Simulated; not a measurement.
**Glassy B2O3 (215 atoms): geometry optimisation**

How does glassy B2O3 (215 atoms) relax, and what do bonds, charges and levels look like afterwards?

Program: an electronic-structure code. Level of theory: Kohn-Sham DFT, PBE, PAW (set soft_2), plane waves. Results are calculated unless marked as measured.

Measured values to set the calculation against. In-situ synchrotron X-ray diffraction of B2O3 glass under compression gave the average B-O distance from the total correlation function, which stays virtually unchanged from ambient pressure up to 5 GPa (“Nature of Structural Transformations in the B2O3 Glass under High   Pressure”, 2008, arxiv:0805.1828): nearest B–O distance 1.35 Å.

## (1) The structure

The cell holds 215 atoms: 86 B and 129 O. Cell: a = 14.030 Å, b = 14.030 Å, c = 14.030 Å, α = 90.0°, β = 90.0°, γ = 90.0°. 215 atoms (86 B, 129 O) placed at random at 1.8 g/cm³, melted at 3000 K for 20 ps at fixed volume with the Buckingham and Coulomb pair potential of Guillot and Sator (Geochim. Cosmochim. Acta 71, 1249 (2007)) with the boron terms of Wang et al. (J. Non-Cryst. Solids 498, 294 (2018)). Quenched from 3000 K to 300 K at 20 K/ps and fixed volume, held 5 ps. The starting density is a measured one.

Before any run, some limits are plain. The quench rate of 20 K/ps is orders of magnitude faster than experiment, which tends to freeze in extra defects. The starting topology of bonds comes from the classical model. Only the Γ point is sampled, in a cell whose shortest periodic width is 14 Å.

## (2) Single point at the start

The forces at the start show how far the geometry lies from a minimum of this functional.

input.yaml

```yaml
crystal:
  lattice:
    - [14.0299, 0.0, 0.0]
    - [0.0, 14.0299, 0.0]
    - [0.0, 0.0, 14.0299]
  atoms:
    - { symbol: B, position: [0.56383, 0.37611, 0.8077] }
    - { symbol: B, position: [0.52262, 0.56018, 0.58923] }
    - { symbol: B, position: [0.37782, 0.30299, 0.39146] }
    - { symbol: B, position: [0.32625, 0.95863, 0.01424] }
    - { symbol: B, position: [0.07244, 0.34741, 0.50306] }
    - { symbol: B, position: [0.78257, 0.75484, 0.19107] }
    - { symbol: B, position: [0.76976, 0.92116, 0.84393] }
    - { symbol: B, position: [0.65766, 0.72022, 0.34414] }
    - { symbol: B, position: [0.14058, 0.97962, 0.99928] }
    - { symbol: B, position: [0.46038, 0.48069, 0.41517] }
    - { symbol: B, position: [0.7963, 0.00777, 0.48022] }
    - { symbol: B, position: [0.94106, 0.02574, 0.35482] }
    - { symbol: B, position: [0.92536, 0.61194, 0.94133] }
    - { symbol: B, position: [0.0237, 0.39896, 0.69044] }
    - { symbol: B, position: [0.47351, 0.97205, 0.43628] }
    - { symbol: B, position: [0.74498, 0.82906, 0.67743] }
    - { symbol: B, position: [0.61122, 0.0872, 0.68013] }
    - { symbol: B, position: [0.71881, 0.26308, 0.8493] }
    - { symbol: B, position: [0.82599, 0.22235, 0.2556] }
    - { symbol: B, position: [0.97577, 0.30174, 0.33684] }
    - { symbol: B, position: [0.87852, 0.29213, 0.74433] }
    - { symbol: B, position: [0.88637, 0.74462, 0.40035] }
    - { symbol: B, position: [0.53122, 0.59024, 0.2791] }
    - { symbol: B, position: [0.11952, 0.26244, 0.21009] }
    - { symbol: B, position: [0.54902, 0.02209, 0.85433] }
    - { symbol: B, position: [0.86102, 0.7958, 0.94885] }
    - { symbol: B, position: [0.49798, 0.75341, 0.8201] }
    - { symbol: B, position: [0.0065, 0.33484, 0.98404] }
    - { symbol: B, position: [0.30926, 0.72344, 0.86934] }
    - { symbol: B, position: [0.34658, 0.67464, 0.05358] }
    - { symbol: B, position: [0.7667, 0.31558, 0.59831] }
    - { symbol: B, position: [0.24478, 0.41858, 0.8458] }
    [... 177 atom lines left out ...]
    - { symbol: O, position: [0.6881, 0.95748, 0.06646] }
    - { symbol: O, position: [0.30186, 0.60482, 0.66173] }
    - { symbol: O, position: [0.46494, 0.07457, 0.87538] }
    - { symbol: O, position: [0.73237, 0.40456, 0.62267] }
    - { symbol: O, position: [0.48397, 0.53052, 0.498] }
    - { symbol: O, position: [0.20853, 0.9082, 0.73239] }
kpoints:
  mp_grid: { grid: [1, 1, 1] }
hamiltonian:
  xc: pbe
scf:
  occupations: { method: gaussian, width: 0.05 }
output:
  forces: true
  stress: true
  populations: true
  dos:
    method: { smearing: { sigma: 0.15 } }
    de: 0.1
    projected: { site_lists: { B: [B], O: [O] } }
  eigenvalues: true
```

Launch:

```sh
$ dft run input.yaml --threads 4 --pin off --max-ram 8192MiB --backend cpu --events-out ev --progress --plain --runs-dir out
```

Numbers of over 12 decimals in the logs are rounded to 6 here.

The log of the run:

```text
Engine: dft, x86_64-unknown-linux-gnu
Pseudopotentials: kind: paw
Pseudopotential: B, paw, valence charge 3, recommended cutoff 420 eV (normal), B.paw
Pseudopotential: O, paw, valence charge 6, recommended cutoff 420 eV (normal), O.paw
[... 5 lines on functional and potentials left out ...]
Crystal: 215 atoms, lattice volume = 2761.619 Å³
Basis set: ecut = 420 eV, 54171 PW (Γ), exchange–correlation on 192×192×192 points (8 copies of the dense FFT grid, shifted against one another)
Bands: 731, of which v1, the nominal top of the filled ones, is band 516 counted from 1 (515 counted from 0)
Symmetry: 1 space group operations
Space group: P1 (ITA 1), of the structure as read, at distance tolerance 1.4e-4 Å
k-points: 1
[... 5 lines on functional and potentials left out ...]
Initial density: superposition of atomic densities (neutral atoms: chi_scale 0, normalization atom), corrected by the library's trained network
Initial wavefunctions: pseudopotential atomic-orbital guess
Functional: x = pbe(κ = 0.804, μ = 0.219515), c = pbe(β = 0.066725)
SCF iter   1: F=—  HF=-86761.738836 eV  |F-HF|=—  |Δ(HF+E_count)|=         —  Δρ=4.08e-3  dr2=3.99e-1  ethr=1.77e-3  ⟨swp⟩=6.0  Hψ=3144  notcnv=0  defer=131
preconditioner: auto → Resta (q_TF=auto, 2.315 Å⁻¹)  ε∞=2.9  [insulator: Δε(μ)=4.594 eV  Ē_g=16.344 eV  σ=0.050 eV  W_gap=1.00  n_scr=586 (ndim 8)  ℏωp=22.7 eV  f_vac=0.240  D(μ)=0.00/eV (n_scr^D=0)  ε∞_Penn≈2.9]
SCF iter   2: F=—  HF=-86761.741783 eV  |F-HF|=—  |Δ(HF+E_count)|=   2.95e-3  Δρ=1.88e-3  dr2=6.38e-2  ethr=3.86e-5  ⟨swp⟩=2.0  Hψ=1361  notcnv=0  defer=211
SCF iter   3: F=—  HF=-86761.757339 eV  |F-HF|=—  |Δ(HF+E_count)|=   1.56e-2  Δρ=7.48e-4  dr2=1.66e-2  ethr=6.18e-6  ⟨swp⟩=2.0  Hψ=810  notcnv=0  defer=211
SCF iter   4: F=—  HF=-86761.758385 eV  |F-HF|=—  |Δ(HF+E_count)|=   1.05e-3  Δρ=1.94e-4  dr2=1.13e-3  ethr=1.61e-6  ⟨swp⟩=2.0  Hψ=907  notcnv=0  defer=211
SCF iter   5: F=—  HF=-86761.758370 eV  |F-HF|=—  |Δ(HF+E_count)|=   1.45e-5  Δρ=1.02e-4  dr2=2.41e-4  ethr=1.09e-7  ⟨swp⟩=2.0  Hψ=937  notcnv=0  defer=211
SCF iter   6: F=—  HF=-86761.758428 eV  |F-HF|=—  |Δ(HF+E_count)|=   5.78e-5  Δρ=2.65e-5  dr2=1.87e-5  ethr=2.34e-8  ⟨swp⟩=2.0  Hψ=909  notcnv=0  defer=211
SCF iter   7: F=—  HF=-86761.762207 eV  |F-HF|=—  |Δ(HF+E_count)|=   3.78e-3  Δρ=1.25e-5  dr2=3.72e-6  ethr=1.81e-9  ⟨swp⟩=2.0  Hψ=1241  notcnv=0  defer=211
SCF iter   8: F=—  HF=-86761.762207 eV  |F-HF|=—  |Δ(HF+E_count)|=   7.08e-7  Δρ=4.82e-6  dr2=5.62e-7  ethr=3.60e-10  ⟨swp⟩=2.0  Hψ=1032  notcnv=0  defer=211
SCF iter   9: F=-86761.762207 eV  HF=-86761.762207 eV  |F-HF|=3.67e-8  |Δ(HF+E_count)|=   1.23e-7  Δρ=1.10e-6  dr2=4.81e-8  ethr=9.69e-12  ⟨swp⟩=15.0  Hψ=4800  notcnv=0
SCF 1 converged in 9 iterations: F = -86761.762207 eV  dr2 = 4.81e-8
  greatest PAW one-centre occupation: 0.862 electrons in one spin orbital (limit 2), on the O atom at site 175 (counted from 0), in its partial waves of l = 0
SCF converged after 9 iterations
Free energy (F): -86761.762207 eV
Harris-Foulkes:  -86761.762207 eV  (|F-HF|=3.67e-8)
Internal energy: -86761.762207 eV  (E = F + TS)
E sigma→0 (E₀):  -86761.762207 eV
Fermi energy:    2.974592 eV
--- Per-component energies (eV) ---
  E_band       = -7359.834595
  E_kinetic    = 26676.074408
  E_local      = -86019.875871  (includes V_loc(G=0)·N_el)
  E_nonlocal   = 7193.463663
  E_hartree    = 32454.041630
  E_xc         = -12072.276131
  E_vxc        = -15144.416926  (∫ρ·V_xc dr)
  E_paw        = -27268.110796  (= ΣΔE_a)
  E_vpaw       = -4973.503680  (= ΣTr[D̂ρ^β])
  E_aug_tail   = 0.330720  (compensation charges beyond the density's cutoff)
  E_ewald      = -27725.409830
  E_smearing   = -0.000000  (= −TS)
  E_closure    = 0.000000  (closes the sum)
  Σ components = -86761.762207   (vs F -86761.762207, Δ=0.00e0)
--- Forces (eV/Å), atoms counted from 1 ---
  atom   1  B     -1.20036985    -1.75014103     1.85350397
  atom   2  B     -0.46094351    -0.16382418    -2.30417493
  atom   3  B     -0.38161468     1.82585581    -0.59586459
  atom   4  B     -1.82227310    -0.77436376     2.84884777
  atom   5  B      1.83135936     2.28375267     0.28028448
  atom   6  B     -2.29212029     0.18228562     0.78296508
  atom   7  B      1.41360215    -0.31031929     0.04835286
  atom   8  B     -0.74100105     1.25220054    -2.85615743
  atom   9  B      0.83150007     0.02582984     2.54166181
  atom  10  B      0.34420487     0.22101428     0.56381462
  atom  11  B     -0.87917503    -0.98777281     0.99710474
  atom  12  B      0.24892694    -0.54857475     1.92652583
  atom  13  B     -1.02153892     2.58600774    -0.68398904
  atom  14  B     -2.50824680     0.23116696    -1.08543252
[...]
atom 214  O      0.36536610    -0.44421979     0.81034579
  atom 215  O     -0.51678643     0.02592198     0.70210944
  max |Σ_I F_I| component: 1.33e-5 eV/Å
--- Stress (GPa, compression-positive) ---
       -9.394372      -0.812176      -0.216061
       -0.812165      -9.093034      -1.025575
       -0.216051      -1.025576      -9.736981
  P = ⅓ Tr σ = -9.4081 GPa (-94.081 kbar)
--- Band table (eV) ---
  k-point 0: bands = ["-19.6585", "-19.6008", "-19.5281", "-19.5013", [... 715 levels ...], "12.4317", "12.4839", "12.5059", "12.5132", "12.5415", "12.5799", "12.6007", "12.6214", "12.6405", "12.6538", "12.6628", "12.7219"]
--- Löwdin populations: 215 sites ---
  site symbol       q [e]
     0      B      2.2976
     1      B      2.3249
     2      B      2.3086
[...]
214      O      6.4147
  spilling = 0.009094 (of n_electrons = 1032.000000)
```

Wall time 2.6 min (4 threads of Intel Xeon Platinum 8488C (Sapphire Rapids), shared host); peak memory 4.7 GiB.

The run gave:

```
free energy                                      : -86761.7622 eV
free energy per atom                             : -403.5431 eV/atom
SCF cycles                                       : 9
pressure                                         : -9.408 GPa
r.m.s. force component                           : 0.8914 eV/Å
longest force                                    : 4.204 eV/Å
Fermi energy                                     : 2.975 eV
gap (highest filled to lowest empty level) : 4.53 eV
spilling of the projection                       : 0.009094
```

The r.m.s. force component of 0.89 eV/Å and the pressure of -9.4 GPa set the starting point.

Length of the force by element:

```csv
element,coordination,atoms,mean length of the force (eV/Å),spread,least,most
B,all,86,1.87,0.811,0.200,4.20
O,all,129,0.986,0.484,0.157,2.75
```

## (3) Relaxation

The atoms are relaxed in the fixed cell, aiming at the force tolerance of the input.

input.yaml, the sections that differ from step 2:

```yaml
output:
  forces: true
relax:
  f_tol: 0.05
  max_steps: 149
# crystal, kpoints, hamiltonian, scf: as in step 2
```

The log of the run:

```text
[...]
Crystal: 215 atoms, lattice volume = 2761.619 Å³
Basis set: ecut = 420 eV, 54171 PW (Γ), exchange–correlation on 192×192×192 points (8 copies of the dense FFT grid, shifted against one another)
Bands: 731, of which v1, the nominal top of the filled ones, is band 516 counted from 1 (515 counted from 0)
Symmetry: 1 space group operations
[...]
k-points: 1
[...]
SCF iter   1: F=—  HF=-86761.738838 eV  |F-HF|=—  |Δ(HF+E_count)|=         —  Δρ=4.08e-3  dr2=3.99e-1  ethr=1.77e-3  ⟨swp⟩=6.0  Hψ=3144  notcnv=0  defer=131
[...]
SCF iter   6: F=-86761.762201 eV  HF=-86761.762205 eV  |F-HF|=4.13e-6  |Δ(HF+E_count)|=   9.00e-6  Δρ=2.69e-5  dr2=1.89e-5  ethr=6.06e-9  ⟨swp⟩=2.0  Hψ=2159  notcnv=0
SCF 1 converged in 6 iterations: F = -86761.762201 eV  dr2 = 1.89e-5
[...]
relax step   1: F+E_penalty+E_count = -86761.76220123 eV  Δ(F+E_penalty+E_count) = +0.000e0 eV  max|allowed force component| = 4.073e0 eV/Å  Δτ_max = 0.0000 Å  (6 SCF iters, dr2 threshold 6.25e-5 eV, accepted)
[...]
relax step   2: F+E_penalty+E_count = -86772.51112299 eV  Δ(F+E_penalty+E_count) = -1.075e1 eV  max|allowed force component| = 1.786e0 eV/Å  Δτ_max = 0.1948 Å  (7 SCF iters, dr2 threshold 1.00e-4 eV, accepted)
[...]
relax step   3: F+E_penalty+E_count = -86778.04150567 eV  Δ(F+E_penalty+E_count) = -5.530e0 eV  max|allowed force component| = 9.759e-1 eV/Å  Δτ_max = 0.1948 Å  (7 SCF iters, dr2 threshold 1.00e-4 eV, accepted)
relax step   4: F+E_penalty+E_count = -86780.60004236 eV  Δ(F+E_penalty+E_count) = -2.559e0 eV  max|allowed force component| = 6.947e-1 eV/Å  Δτ_max = 0.2000 Å  (7 SCF iters, dr2 threshold 1.00e-4 eV, accepted)
relax step   5: F+E_penalty+E_count = -86782.46383584 eV  Δ(F+E_penalty+E_count) = -1.864e0 eV  max|allowed force component| = 4.112e-1 eV/Å  Δτ_max = 0.1949 Å  (7 SCF iters, dr2 threshold 1.00e-4 eV, accepted)
relax step   6: F+E_penalty+E_count = -86783.77767855 eV  Δ(F+E_penalty+E_count) = -1.314e0 eV  max|allowed force component| = 3.773e-1 eV/Å  Δτ_max = 0.2000 Å  (7 SCF iters, dr2 threshold 5.92e-5 eV, accepted)
relax step   7: F+E_penalty+E_count = -86784.97073678 eV  Δ(F+E_penalty+E_count) = -1.193e0 eV  max|allowed force component| = 2.840e-1 eV/Å  Δτ_max = 0.2000 Å  (7 SCF iters, dr2 threshold 4.99e-5 eV, accepted)
relax step   8: F+E_penalty+E_count = -86785.88039592 eV  Δ(F+E_penalty+E_count) = -9.097e-1 eV  max|allowed force component| = 3.294e-1 eV/Å  Δτ_max = 0.1972 Å  (7 SCF iters, dr2 threshold 4.57e-5 eV, accepted)
relax step   9: F+E_penalty+E_count = -86786.49419344 eV  Δ(F+E_penalty+E_count) = -6.138e-1 eV  max|allowed force component| = 3.400e-1 eV/Å  Δτ_max = 0.2000 Å  (7 SCF iters, dr2 threshold 6.15e-5 eV, accepted)
relax step  10: F+E_penalty+E_count = -86786.99630151 eV  Δ(F+E_penalty+E_count) = -5.021e-1 eV  max|allowed force component| = 2.790e-1 eV/Å  Δτ_max = 0.2000 Å  (6 SCF iters, dr2 threshold 1.00e-4 eV, accepted)
relax step  11: F+E_penalty+E_count = -86787.40398538 eV  Δ(F+E_penalty+E_count) = -4.077e-1 eV  max|allowed force component| = 2.448e-1 eV/Å  Δτ_max = 0.1989 Å  (6 SCF iters, dr2 threshold 5.24e-5 eV, accepted)
relax step  12: F+E_penalty+E_count = -86787.75569859 eV  Δ(F+E_penalty+E_count) = -3.517e-1 eV  max|allowed force component| = 2.810e-1 eV/Å  Δτ_max = 0.2000 Å  (7 SCF iters, dr2 threshold 4.03e-5 eV, accepted)
relax step  13: F+E_penalty+E_count = -86788.09632465 eV  Δ(F+E_penalty+E_count) = -3.406e-1 eV  max|allowed force component| = 3.472e-1 eV/Å  Δτ_max = 0.2000 Å  (7 SCF iters, dr2 threshold 6.08e-5 eV, accepted)
relax step  14: F+E_penalty+E_count = -86788.40070633 eV  Δ(F+E_penalty+E_count) = -3.044e-1 eV  max|allowed force component| = 2.147e-1 eV/Å  Δτ_max = 0.2000 Å  (6 SCF iters, dr2 threshold 1.00e-4 eV, accepted)
relax step  15: F+E_penalty+E_count = -86788.58087390 eV  Δ(F+E_penalty+E_count) = -1.802e-1 eV  max|allowed force component| = 1.611e-1 eV/Å  Δτ_max = 0.2000 Å  (7 SCF iters, dr2 threshold 1.76e-5 eV, accepted)
relax step  16: F+E_penalty+E_count = -86788.68800977 eV  Δ(F+E_penalty+E_count) = -1.071e-1 eV  max|allowed force component| = 1.680e-1 eV/Å  Δτ_max = 0.2000 Å  (7 SCF iters, dr2 threshold 9.92e-6 eV, accepted)
relax step  17: F+E_penalty+E_count = -86788.72272794 eV  Δ(F+E_penalty+E_count) = -3.472e-2 eV  max|allowed force component| = 3.333e-1 eV/Å  Δτ_max = 0.1950 Å  (7 SCF iters, dr2 threshold 1.59e-5 eV, accepted)
relax step  18: F+E_penalty+E_count = -86788.49918450 eV  Δ(F+E_penalty+E_count) = +2.235e-1 eV  max|allowed force component| = 1.321e0 eV/Å  Δτ_max = 0.1952 Å  (7 SCF iters, dr2 threshold 1.00e-4 eV, rejected (line search))
relax step  19: F+E_penalty+E_count = -86788.80258214 eV  Δ(F+E_penalty+E_count) = -7.985e-2 eV  max|allowed force component| = 1.648e-1 eV/Å  Δτ_max = 0.0976 Å  (9 SCF iters, accepted)
relax step  20: F+E_penalty+E_count = -86788.85249595 eV  Δ(F+E_penalty+E_count) = -4.991e-2 eV  max|allowed force component| = 1.722e-1 eV/Å  Δτ_max = 0.1000 Å  (7 SCF iters, dr2 threshold 6.64e-6 eV, accepted)
relax step  21: F+E_penalty+E_count = -86788.90675847 eV  Δ(F+E_penalty+E_count) = -5.426e-2 eV  max|allowed force component| = 4.034e-1 eV/Å  Δτ_max = 0.1454 Å  (7 SCF iters, dr2 threshold 7.25e-6 eV, accepted)
relax step  22: F+E_penalty+E_count = -86789.00825979 eV  Δ(F+E_penalty+E_count) = -1.015e-1 eV  max|allowed force component| = 3.877e-1 eV/Å  Δτ_max = 0.2000 Å  (6 SCF iters, dr2 threshold 1.00e-4 eV, accepted)
relax step  23: F+E_penalty+E_count = -86789.08665191 eV  Δ(F+E_penalty+E_count) = -7.839e-2 eV  max|allowed force component| = 5.054e-1 eV/Å  Δτ_max = 0.2000 Å  (6 SCF iters, dr2 threshold 1.00e-4 eV, accepted)
relax step  24: F+E_penalty+E_count = -86789.16888504 eV  Δ(F+E_penalty+E_count) = -8.223e-2 eV  max|allowed force component| = 2.772e-1 eV/Å  Δτ_max = 0.2000 Å  (6 SCF iters, dr2 threshold 1.00e-4 eV, accepted)
relax step  25: F+E_penalty+E_count = -86789.22815308 eV  Δ(F+E_penalty+E_count) = -5.927e-2 eV  max|allowed force component| = 1.836e-1 eV/Å  Δτ_max = 0.2000 Å  (6 SCF iters, dr2 threshold 2.31e-5 eV, accepted)
relax step  26: F+E_penalty+E_count = -86789.26130526 eV  Δ(F+E_penalty+E_count) = -3.315e-2 eV  max|allowed force component| = 1.637e-1 eV/Å  Δτ_max = 0.2000 Å  (7 SCF iters, dr2 threshold 1.01e-5 eV, accepted)
relax step  27: F+E_penalty+E_count = -86789.27109371 eV  Δ(F+E_penalty+E_count) = -9.788e-3 eV  max|allowed force component| = 1.288e-1 eV/Å  Δτ_max = 0.1123 Å  (6 SCF iters, dr2 threshold 1.18e-5 eV, accepted)
relax step  28: F+E_penalty+E_count = -86789.27267375 eV  Δ(F+E_penalty+E_count) = -1.580e-3 eV  max|allowed force component| = 1.176e-1 eV/Å  Δτ_max = 0.0507 Å  (6 SCF iters, dr2 threshold 1.03e-5 eV, accepted)
relax step  29: F+E_penalty+E_count = -86789.27547436 eV  Δ(F+E_penalty+E_count) = -2.801e-3 eV  max|allowed force component| = 5.649e-2 eV/Å  Δτ_max = 0.0389 Å  (5 SCF iters, dr2 threshold 8.57e-6 eV, accepted)
relax step  30: F+E_penalty+E_count = -86789.26559853 eV  Δ(F+E_penalty+E_count) = +9.876e-3 eV  max|allowed force component| = 1.664e-1 eV/Å  Δτ_max = 0.0250 Å  (7 SCF iters, rejected (line search))
[...]
relax step  31: F+E_penalty+E_count = -86789.27755131 eV  Δ(F+E_penalty+E_count) = -2.077e-3 eV  max|allowed force component| = 1.171e-2 eV/Å  Δτ_max = 0.0125 Å  (7 SCF iters, accepted)
SCF converged after 7 iterations
Free energy (F): -86789.277551 eV
[...]
Internal energy: -86789.277551 eV  (E = F + TS)
E sigma→0 (E₀):  -86789.277551 eV
Fermi energy:    2.978273 eV
[...]
--- Forces (eV/Å), atoms counted from 1 ---
  atom   1  B     -0.00039447    -0.00019796     0.00120292
  atom   2  B     -0.00206701     0.00142146    -0.00147956
  atom   3  B      0.00713472    -0.00285341    -0.00467205
  atom   4  B     -0.00245598     0.00448495    -0.00121055
  atom   5  B      0.00198707    -0.00348298    -0.00186839
  atom   6  B      0.00216810    -0.00192923    -0.00295940
  atom   7  B      0.00415915     0.00007056    -0.00142389
  atom   8  B     -0.00144545     0.00249546    -0.00326294
  atom   9  B      0.00579001    -0.00381865    -0.00361428
  atom  10  B     -0.00355199     0.00647724     0.00268479
  atom  11  B      0.00030903    -0.00411005     0.00517068
  atom  12  B      0.00049556    -0.00241176    -0.00258405
  atom  13  B     -0.00001908    -0.00295977     0.00232669
  atom  14  B      0.00046836     0.00220899     0.00178642
[...]
atom 214  O      0.00103361    -0.00201128    -0.00045322
  atom 215  O      0.00217030     0.00279101    -0.00112770
  max |Σ_I F_I| component: 2.40e-5 eV/Å
--- Relaxed structure (31 steps of the walk, 29 accepted, 0 SCFs on fresh bases) ---
  F+E_penalty+E_count = -86789.27755131 eV   max|allowed force component| = 1.171e-2 eV/Å
  atoms:
    - { symbol: B, position: [0.541548, 0.341883, 0.844278] }
    - { symbol: B, position: [0.517892, 0.556010, 0.589413] }
    - { symbol: B, position: [0.368182, 0.360779, 0.405655] }
    - { symbol: B, position: [0.311458, 0.953275, 0.066926] }
[...]
- { symbol: O, position: [0.259464, 0.909785, 0.738490] }
```

Elapsed: 31 min, on 4 threads; peak memory 4.6 GiB.

Step by step (22 of 31):

```csv
step,energy less that of the first step (eV),largest force component (eV/Å)
1,0.0000,4.0734
2,-10.7489,1.7858
4,-18.8378,0.6947
5,-20.7016,0.4112
7,-23.2085,0.2840
8,-24.1182,0.3294
10,-25.2341,0.2790
11,-25.6418,0.2448
12,-25.9935,0.2810
14,-26.6385,0.2147
15,-26.8187,0.1611
17,-26.9605,0.3333
18,-26.7370,1.3215
20,-27.0903,0.1722
21,-27.1446,0.4034
22,-27.2461,0.3877
24,-27.4067,0.2772
25,-27.4660,0.1836
27,-27.5089,0.1288
28,-27.5105,0.1176
30,-27.5034,0.1664
31,-27.5154,0.0117
```

Relaxation steps 18, 30 were tried and not accepted.

The atoms that moved most (Å):

```csv
atom,dx,dy,dz,length
O113,-0.332,0.557,2.109,2.206
O202,-1.653,0.988,-0.374,1.962
O157,-0.292,0.790,1.446,1.673
O104,0.824,0.990,0.987,1.623
O128,-1.047,-1.067,0.359,1.538
B9,-0.012,0.459,1.458,1.529
B54,-0.052,0.968,1.169,1.519
O101,-1.104,-0.420,-0.915,1.494
```

The relaxation changed the energy by -128 meV/atom, and atoms moved by 0.84 Å r.m.s., 2.2 Å at most.

(Part 1 of 2 ends here.)

[Logs are printed without paths, hosts, clocks, repeated set-up lines and the standing remarks that a program may print on its own settings, such as how far it seeks lower states.]

[Hosts, paths, dates, database ids (printed as entryN), source tags and the programs' standing remarks are cut or masked in the printed files.]
